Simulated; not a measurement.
**ESR parameters of CrCl3**

What g values does CrCl3 have, along which axes, and how far do they hang on the level of theory?

Method: DFT, PBE+U, plane-wave PAW, PAW set soft_2, collinear spin, scalar-relativistic.

## (1) Starting point

The structure is trigonal, space group R-3 (No. 148). The conventional cell has a = 5.996 Å, b = 5.996 Å, c = 17.885 Å, α = 90.00°, β = 90.00°, γ = 120.00°. Nearest to Cr lie 6 Cl at 2.35 Å. Cl has 2 Cr at 2.35 Å nearest. Farther neighbours and most contacts between anions are not listed.

The structure is a relaxed one from the Materials Project, so its cell can be off by a few per cent.

The 2 Cr moments of the cell that is run start parallel. In a paramagnet exchange averages the ions' tensors into one line, which the cell's tensor stands for; it tells nothing where the spins pair up instead.

## (2) The main run

One collinear run gives the spin density, also at the nuclei; a second pass then couples the two spin channels by spin-orbit coupling for several directions of the moment, which gives orbital moments and direction energies. U = 3.5 eV on Cr is meant to offset the tendency of semilocal functionals to spread the spin.

Contents of input.yaml:

```yaml
crystal:
  lattice:
    - [2.9980550308, 1.7309278791, 5.9617363935]
    - [-2.9980550308, 1.7309278791, 5.9617363935]
    - [0.0, -3.4618557582, 5.9617363935]
  atoms:
    - { symbol: Cr, position: [0.33346941, 0.33346941, 0.33346941], spin: 3.0 }
    - { symbol: Cr, position: [0.66653059, 0.66653059, 0.66653059], spin: 3.0 }
    - { symbol: Cl, position: [0.92562468, 0.2810078, 0.56934592] }
    - { symbol: Cl, position: [0.43065408, 0.07437532, 0.7189922] }
    - { symbol: Cl, position: [0.07437532, 0.7189922, 0.43065408] }
    - { symbol: Cl, position: [0.2810078, 0.56934592, 0.92562468] }
    - { symbol: Cl, position: [0.7189922, 0.43065408, 0.07437532] }
    - { symbol: Cl, position: [0.56934592, 0.92562468, 0.2810078] }
magnetization:
  spin_polarized: true
kpoints:
  mp_grid: { grid: [4, 4, 4] }
scf:
  lower_state_search: "off"
  occupations: { method: fermi_dirac, width: 0.01 }
hamiltonian:
  xc: pbe
  hubbard: [{ species: Cr, l: d, u_eff: 3.5 }]
output:
  efg:
    contact_densities: true
    quadrupole_moments_barn: { Cr: -0.15, Cl: -0.08112 }
  forces: true
  eigenstates:
    nscf_kmesh: { grid: [4, 4, 4] }
    top_band: c73
    magnetocrystalline_anisotropy:
      directions:
# [... lines on directions and stored grids left out ...]
```

Started as:

```
$ dft run input.yaml --threads 2 --pin off --max-ram 5120MiB --backend cpu --events-out ev --progress --plain --runs-dir out
```

Numbers of over 12 decimals in the logs are rounded to 6 here.

What it wrote:

```text
[...]
Engine: dft, x86_64-unknown-linux-gnu
Pseudopotentials: kind: paw
Pseudopotential: Cr, paw, valence charge 14, recommended cutoff 420 eV (normal), Cr.paw
Pseudopotential: Cl, paw, valence charge 7, recommended cutoff 420 eV (normal), Cl.paw
Functional definition: PBE
  parameter kappa = 0.804
  parameter beta = 0.066725
  exchange = pbe_x(kappa = kappa, mu = beta*pi^2/3)
  correlation = pbe_c(beta = beta)
Crystal: 8 atoms, lattice volume = 185.628 Å³
Basis set: ecut = 420 eV, 3601 PW (Γ), exchange–correlation on 96×96×96 points (8 copies of the dense FFT grid, shifted against one another)
Bands: 46, of which v1, the nominal top of the filled ones, is band 35 counted from 1 (34 counted from 0)
Symmetry: 6 space group operations
Space group: R-3 (ITA 148), of the structure as read, at distance tolerance 5.7e-5 Å
Magnetic group: BNS 148.17 (UNI 1247), of the structure as read, at distance tolerance 5.7e-5 Å
k-points: 14 of 64
Non-local potential: Cr, projectors of the file, l = 0: 3, l = 1: 2, l = 2: 3, l = 3: 1
Non-local potential: Cl, projectors of the file, l = 0: 2, l = 1: 2, l = 2: 2
PAW form: soft (Blöchl's): semilocal exchange-correlation on the pseudo side does not see the compensation charge
PAW one-centre angular grid: Cr, 590 points (default); XC on 64 Gauss nodes
PAW one-centre angular grid: Cl, 110 points (default); XC on 64 Gauss nodes
Initial density: superposition of atomic densities (chi_scale 0.1, normalization cell, long waves kept (reshape's long-wave potential 0.17 eV rms))
Starting moments: Σ|m| = 6 μB on 2 of 8 sites
Initial wavefunctions: pseudopotential atomic-orbital guess
Functional: x = pbe(κ = 0.804, μ = 0.219515), c = pbe(β = 0.066725)
SCF iter   1: F=—  HF=-13240.194418 eV  |F-HF|=—  |Δ(HF+E_count)|=         —  Δρ=8.61e-2 (↑8.61e-2 ↓2.51e-2)  dr2=3.73e1  dr2_m=2.27e0  M=6.000 μB ∫|m|=7.899 μB  β_m=0.30  ethr=3.10e-3  ⟨swp⟩=9.8  Hψ=5652  notcnv=0
preconditioner: auto → Resta (q_TF=auto, 2.319 Å⁻¹)  ε∞=5.7  [insulator: Δε(μ)=0.786 eV  Ē_g=9.210 eV  σ=0.010 eV  W_gap=1.00  n_scr=34 (ndim 8)  ℏωp=20.0 eV  f_vac=0.070  D(μ)=0.00/eV (n_scr^D=0)  ε∞_Penn≈5.7]
spin=Collinear: Resta preconditioning applied to the charge; magnetization (m = ρ↑ − ρ↓) channel mixes plain (no charge-response kernel on spin).
SCF iter   2: F=—  HF=-13236.612778 eV  |F-HF|=—  |Δ(HF+E_count)|=    3.58e0  Δρ=2.87e-2 (↑2.15e-2 ↓2.87e-2)  dr2=2.63e0  dr2_m=4.28e-1  M=6.000 μB ∫|m|=7.372 μB  β_m=0.30  ethr=3.10e-3  ⟨swp⟩=3.0  Hψ=2884  notcnv=0  defer=112
Mixer restart at iter 2: flushing history
spin-set hold released at iteration 2 (the charge has settled, or the pull on large starting moments outlasts its swing): the magnetisation degrees of freedom join the quasi-Newton model from the next iteration; the mixer history was flushed
SCF iter   3: F=—  HF=-13236.899154 eV  |F-HF|=—  |Δ(HF+E_count)|=   2.86e-1  Δρ=1.80e-2 (↑1.61e-2 ↓1.80e-2)  dr2=1.00e0  dr2_m=3.18e-1  M=6.000 μB ∫|m|=7.482 μB  β_m=0.51  ethr=3.10e-3  ⟨swp⟩=2.7  Hψ=2197  notcnv=0  defer=112
SCF iter   4: F=—  HF=-13237.544131 eV  |F-HF|=—  |Δ(HF+E_count)|=   6.45e-1  Δρ=1.05e-2 (↑1.05e-2 ↓7.53e-3)  dr2=5.40e-1  dr2_m=1.83e-2  M=6.000 μB ∫|m|=7.265 μB  β_m=0.49  ethr=1.43e-3  ⟨swp⟩=2.0  Hψ=2003  notcnv=0  defer=112
SCF iter   5: F=—  HF=-13237.587559 eV  |F-HF|=—  |Δ(HF+E_count)|=   4.34e-2  Δρ=3.67e-3 (↑3.67e-3 ↓1.53e-3)  dr2=4.04e-2  dr2_m=6.45e-3  M=6.000 μB ∫|m|=7.242 μB  β_m=0.72  ethr=7.71e-4  ⟨swp⟩=2.5  Hψ=2228  notcnv=0  defer=112
SCF iter   6: F=—  HF=-13237.597402 eV  |F-HF|=—  |Δ(HF+E_count)|=   9.84e-3  Δρ=8.96e-4 (↑8.01e-4 ↓8.96e-4)  dr2=2.90e-3  dr2_m=9.55e-4  M=6.000 μB ∫|m|=7.148 μB  β_m=0.86  ethr=5.77e-5  ⟨swp⟩=2.5  Hψ=2105  notcnv=0  defer=112
SCF iter   7: F=—  HF=-13237.601139 eV  |F-HF|=—  |Δ(HF+E_count)|=   3.74e-3  Δρ=4.82e-4 (↑4.82e-4 ↓2.23e-4)  dr2=2.83e-4  dr2_m=1.91e-4  M=6.000 μB ∫|m|=7.082 μB  β_m=0.93  ethr=4.14e-6  ⟨swp⟩=2.0  Hψ=2002  notcnv=0  defer=112
SCF iter   8: F=—  HF=-13237.601550 eV  |F-HF|=—  |Δ(HF+E_count)|=   4.11e-4  Δρ=1.99e-4 (↑1.99e-4 ↓5.39e-5)  dr2=1.39e-4  dr2_m=9.61e-6  M=6.000 μB ∫|m|=7.059 μB  β_m=0.97  ethr=4.04e-7  ⟨swp⟩=2.0  Hψ=2046  notcnv=0  defer=112
SCF iter   9: F=—  HF=-13237.601535 eV  |F-HF|=—  |Δ(HF+E_count)|=   1.54e-5  Δρ=1.80e-5 (↑8.19e-6 ↓1.80e-5)  dr2=1.16e-6  dr2_m=1.28e-7  M=6.000 μB ∫|m|=7.058 μB  β_m=0.98  ethr=1.99e-7  ⟨swp⟩=2.4  Hψ=1840  notcnv=0  defer=112
SCF iter  10: F=—  HF=-13237.601559 eV  |F-HF|=—  |Δ(HF+E_count)|=   2.47e-5  Δρ=2.85e-6 (↑2.85e-6 ↓2.82e-6)  dr2=8.45e-8  dr2_m=1.49e-9  M=6.000 μB ∫|m|=7.057 μB  β_m=0.99  ethr=1.43e-10  ⟨swp⟩=16.5  Hψ=9599  notcnv=0
iter 11 met the thresholds in force, and the SCF goes on: an eigenvalue changes by 0.24 meV, over its tolerance of 0.07 meV (output.eigenvalues, Limitations)
SCF iter  11: F=-13237.601560 eV  HF=-13237.601560 eV  |F-HF|=1.29e-9  |Δ(HF+E_count)|=   1.85e-7  Δρ=1.39e-6 (↑1.39e-6 ↓1.01e-6)  dr2=1.45e-8  dr2_m=1.68e-10  M=6.000 μB ∫|m|=7.057 μB  β_m=1.00  ethr=1.21e-10  ⟨swp⟩=6.4  Hψ=7417  notcnv=0
SCF iter  12: F=-13237.601560 eV  HF=-13237.601560 eV  |F-HF|=4.15e-10  |Δ(HF+E_count)|=   6.93e-9  Δρ=5.81e-7 (↑5.81e-7 ↓2.21e-7)  dr2=1.19e-9  dr2_m=1.12e-10  M=6.000 μB ∫|m|=7.057 μB  ethr=2.07e-11  ⟨swp⟩=4.9  Hψ=6601  notcnv=0
SCF 1 converged in 12 iterations: F = -13237.601560 eV  dr2 = 1.19e-9
  greatest PAW one-centre occupation: 1.000 electrons in one spin orbital (limit 2), on the Cr atom at site 1 (counted from 0), in its partial waves of l = 0
NSCF: frozen V_eff on 14 k-points
Magnetocrystalline anisotropy: 0 of 14 k-points coupled
Magnetocrystalline anisotropy: 14 of 14 k-points coupled
SCF converged after 12 iterations
an eigenvalue changed by more than its tolerance at an iteration that met the thresholds in force, so the SCF went on 1 time: the last check found none over its tolerance
Magnetization: 6.0000 μB (38.0000 up, 32.0000 down)
Absolute magnetization: 7.0528 μB (∫|ρ↑−ρ↓|, with the PAW one-centre terms)
Spin contamination: 0.1611 ħ² per cell (⟨S²⟩ above its minimum at these occupations)
Per-site moments (μB) at R_I (Å): [(2.813351, 0.969680), (2.813351, 0.969680), (-0.060458, 0.969680), (-0.060458, 0.969680), (-0.060458, 0.969680), (-0.060458, 0.969680), (-0.060458, 0.969680), (-0.060458, 0.969680)]
Free energy (F): -13237.601560 eV
Harris-Foulkes:  -13237.601560 eV  (|F-HF|=4.15e-10)
Internal energy: -13237.601560 eV  (E = F + TS)
E sigma→0 (E₀):  -13237.601560 eV
Fermi energy:    4.178576 eV
[...]
--- Forces (eV/Å), atoms counted from 1 ---
  atom   1  Cr     0.00000000     0.00000000    -0.01173047
  atom   2  Cr    -0.00000000    -0.00000000     0.01173047
  atom   3  Cl     0.07201193    -0.11251176    -0.19936373
  atom   4  Cl    -0.06143207    -0.11862004     0.19936373
  atom   5  Cl    -0.07201193     0.11251176     0.19936373
  atom   6  Cl    -0.13344401    -0.00610829    -0.19936373
  atom   7  Cl     0.13344401     0.00610829     0.19936373
  atom   8  Cl     0.06143207     0.11862004    -0.19936373
  max |Σ_I F_I| component: 2.78e-17 eV/Å
--- PAW observables at the nuclei: V_zz in 10²¹ V/m², potentials from the cell's mean, atoms counted from 1 ---
  atom   1  Cr V_zz =    +0.342953   η = 0.0000   by run symmetry: allowed   C_q = -1.2439 MHz
            electrostatic potential = -2851.564986 V   contact ρ = 76320.605992 e/Å³   contact ρ_s (e/Å³): all electrons -1.830187, valence +3.843626
  atom   2  Cr V_zz =    +0.342953   η = 0.0000   by run symmetry: allowed   C_q = -1.2439 MHz
            electrostatic potential = -2851.564986 V   contact ρ = 76320.605992 e/Å³   contact ρ_s (e/Å³): all electrons -1.830187, valence +3.843626
[...]
atom   5  Cl V_zz =   -14.431246   η = 0.3472   by run symmetry: allowed   C_q = +28.3065 MHz
            electrostatic potential = -1773.592024 V   contact ρ = 24096.124396 e/Å³   contact ρ_s (e/Å³): all electrons -0.037439, valence -0.056149
  atom   6  Cl V_zz =   -14.431246   η = 0.3472   by run symmetry: allowed   C_q = +28.3065 MHz
            electrostatic potential = -1773.592024 V   contact ρ = 24096.124396 e/Å³   contact ρ_s (e/Å³): all electrons -0.037439, valence -0.056149
  atom   7  Cl V_zz =   -14.431246   η = 0.3472   by run symmetry: allowed   C_q = +28.3065 MHz
            electrostatic potential = -1773.592024 V   contact ρ = 24096.124396 e/Å³   contact ρ_s (e/Å³): all electrons -0.037439, valence -0.056149
  atom   8  Cl V_zz =   -14.431246   η = 0.3472   by run symmetry: allowed   C_q = +28.3065 MHz
            electrostatic potential = -1773.592024 V   contact ρ = 24096.124396 e/Å³   contact ρ_s (e/Å³): all electrons -0.037439, valence -0.056149
--- Band table (eV; the first three rows and the last of 28) ---
[...]
Occupation matrices written to <dir>
```

Wall time 50 s (2 threads of Intel Xeon 6975P-C (Granite Rapids), shared host); peak memory 0.84 GiB.

The cell carries 6.00 μB, S = 3/2 on each ion. Cr (atom 1) has 6 Cl at 2.35 Å round it and 2.81 μB in its sphere.

Energies and orbital moments by direction:

```
direction  energy (meV)  orbital moment (μB)  on atom 2 (μB)
  [1 0 0]        0.0000              -0.0451         -0.0228
  [0 1 0]        0.0000              -0.0451         -0.0228
  [0 0 1]       -0.0421              -0.0438         -0.0221
  [1 1 0]        0.0000              -0.0451         -0.0228
  [1 0 1]       -0.0210              -0.0444         -0.0225
  [0 1 1]       -0.0210              -0.0444         -0.0225
  [1 1 1]       -0.0140              -0.0447         -0.0226
```

With g(n) = 2.0023 + L(n)/S, L and S summed over the cell's ions (S = 3), fitted to a symmetric tensor and averaged over the point group, the principal values are:

```
     g  axis x  axis y  axis z
1.9873    1.00    0.00    0.00
1.9873    0.00    1.00    0.00
1.9877    0.00    0.00    1.00
```

The direction energies per ion, fitted to a tensor and divided by S(S − 1/2), give D = -0.113 cm⁻¹ (-3.39 GHz).

Contact couplings, A_iso = (4μ₀/3h) μB g_N μN ρ_s(0)/2S, with the ion's S:

```
atom  nucleus  atoms with this value  A_iso (MHz)
   1     ⁵³Cr                      2         22.9
   3     ³⁵Cl                      6         -0.8
```

The ion's own value rests on core polarisation and comes out too small in this program at this level.

## (3) The ladder

No level is known beforehand to be right for these quantities, so U and numerical settings are varied.

Times are on 2 threads of Intel Xeon 6975P-C (Granite Rapids), shared host.

```
                          run   mesh  time  moment (μB)      g₁      g₂      g₃  D (MHz)  A_iso ⁵³Cr (MHz)  A_iso ³⁵Cl (MHz)
              PBE+U Cr 3.5 eV  4×4×4  50 s         3.00  1.9873  1.9873  1.9877    -3390              22.9              -0.8
                          PBE  4×4×4  46 s         3.00  1.9888  1.9888  1.9892    -4820              21.8               1.6
                PBE+U Cr 2 eV  4×4×4  51 s         3.00  1.9880  1.9880  1.9884    -3894              22.5               0.3
PBE+U Cr 3.5 eV, coarser mesh  3×3×3  40 s         3.00  1.9873  1.9873  1.9877    -3365              22.9              -0.8
```

## (4) A poor choice and what it does

One setting is now spoilt on purpose, to see whether the program objects and how far the results move.

Changes to input.yaml since step 2:

```diff
@@ -24,2 +24,3 @@
   hubbard: [{ species: Cr, l: d, u_eff: 3.5 }]
+  pseudopotentials: { kind: nc }
 output:
```

What it wrote:

```text
Error: 2 input errors — fix all and re-run
```

Run time: 0.03 s. Hardware: 2 threads; peak memory 0.042 GiB.

The program refused the input. The fault: these files carry no all-electron waves for contact densities or the pass. The fix: use PAW datasets.

## (5) Summary of results

```json
{"spin": "S = 3/2 on Cr (as for Cr³⁺ d³), 6 Cl at 2.35 Å", "g": "⊥ 1.9873, ∥ 1.9877", "D": "-0.113 cm⁻¹ (-3.39 GHz)", "A_iso on Cr, atom 1": "22.9 MHz (⁵³Cr)", "A_iso on Cl, atom 3": "-0.8 MHz (³⁵Cl), unsettled: -0.8 to 1.6 over the runs"}
```

In words: As a paramagnet of local spins, CrCl3 has S = 3/2 on each ion and g = ⊥ 1.9873, ∥ 1.9877, with D = -0.113 cm⁻¹ (-3.39 GHz) (PBE+U Cr 3.5 eV); the run puts the contact coupling on Cr at 23 MHz. The shift is negative: in a shell less than half full the orbital moment opposes the spin. D < 0: the spin prefers the main axis. The mean g shift is -0.013 at U = 0 eV, -0.014 at U = 2 eV and -0.015 at U = 3.5 eV. The run with coarser mesh moves g by less than 0.0001. Over the levels the principal g values move by up to 0.0015. Over the levels whose D holds up it spans -0.161 cm⁻¹ (-4.82 GHz) to -0.113 cm⁻¹ (-3.39 GHz). Orbital moments are counted in the atomic spheres alone. The contact coupling of a d ion comes from core polarisation, which the runs underestimate, at times by more than half, by the functional and perhaps by the program's treatment of the core; the orbital part of the hyperfine coupling isn't included. The parallel pattern is a device, not a claim about the crystal's order. In it the couplings also hold the fields sent by neighbouring ions, which cancel in part in other patterns, so they aren't those of a dilute ion. In a concentrated magnet the direction energies also hold anisotropic exchange, and the dipolar anisotropy, which can be as large as this, is left out, so the crystal's easy axis can differ.

[Logs are printed without paths, hosts, clocks, repeated set-up lines and the standing remarks that a program may print on its own settings, such as how far it seeks lower states.]

[Hosts, paths, dates, database ids (printed as entryN), source tags and the programs' standing remarks are cut or masked in the printed files.]

[A later check with an all-electron program, on Mn²⁺ in one crystal, gave about the same coupling, so for Mn the shortfall against experiment is probably not the program's treatment of the core; other ions were not checked so.]
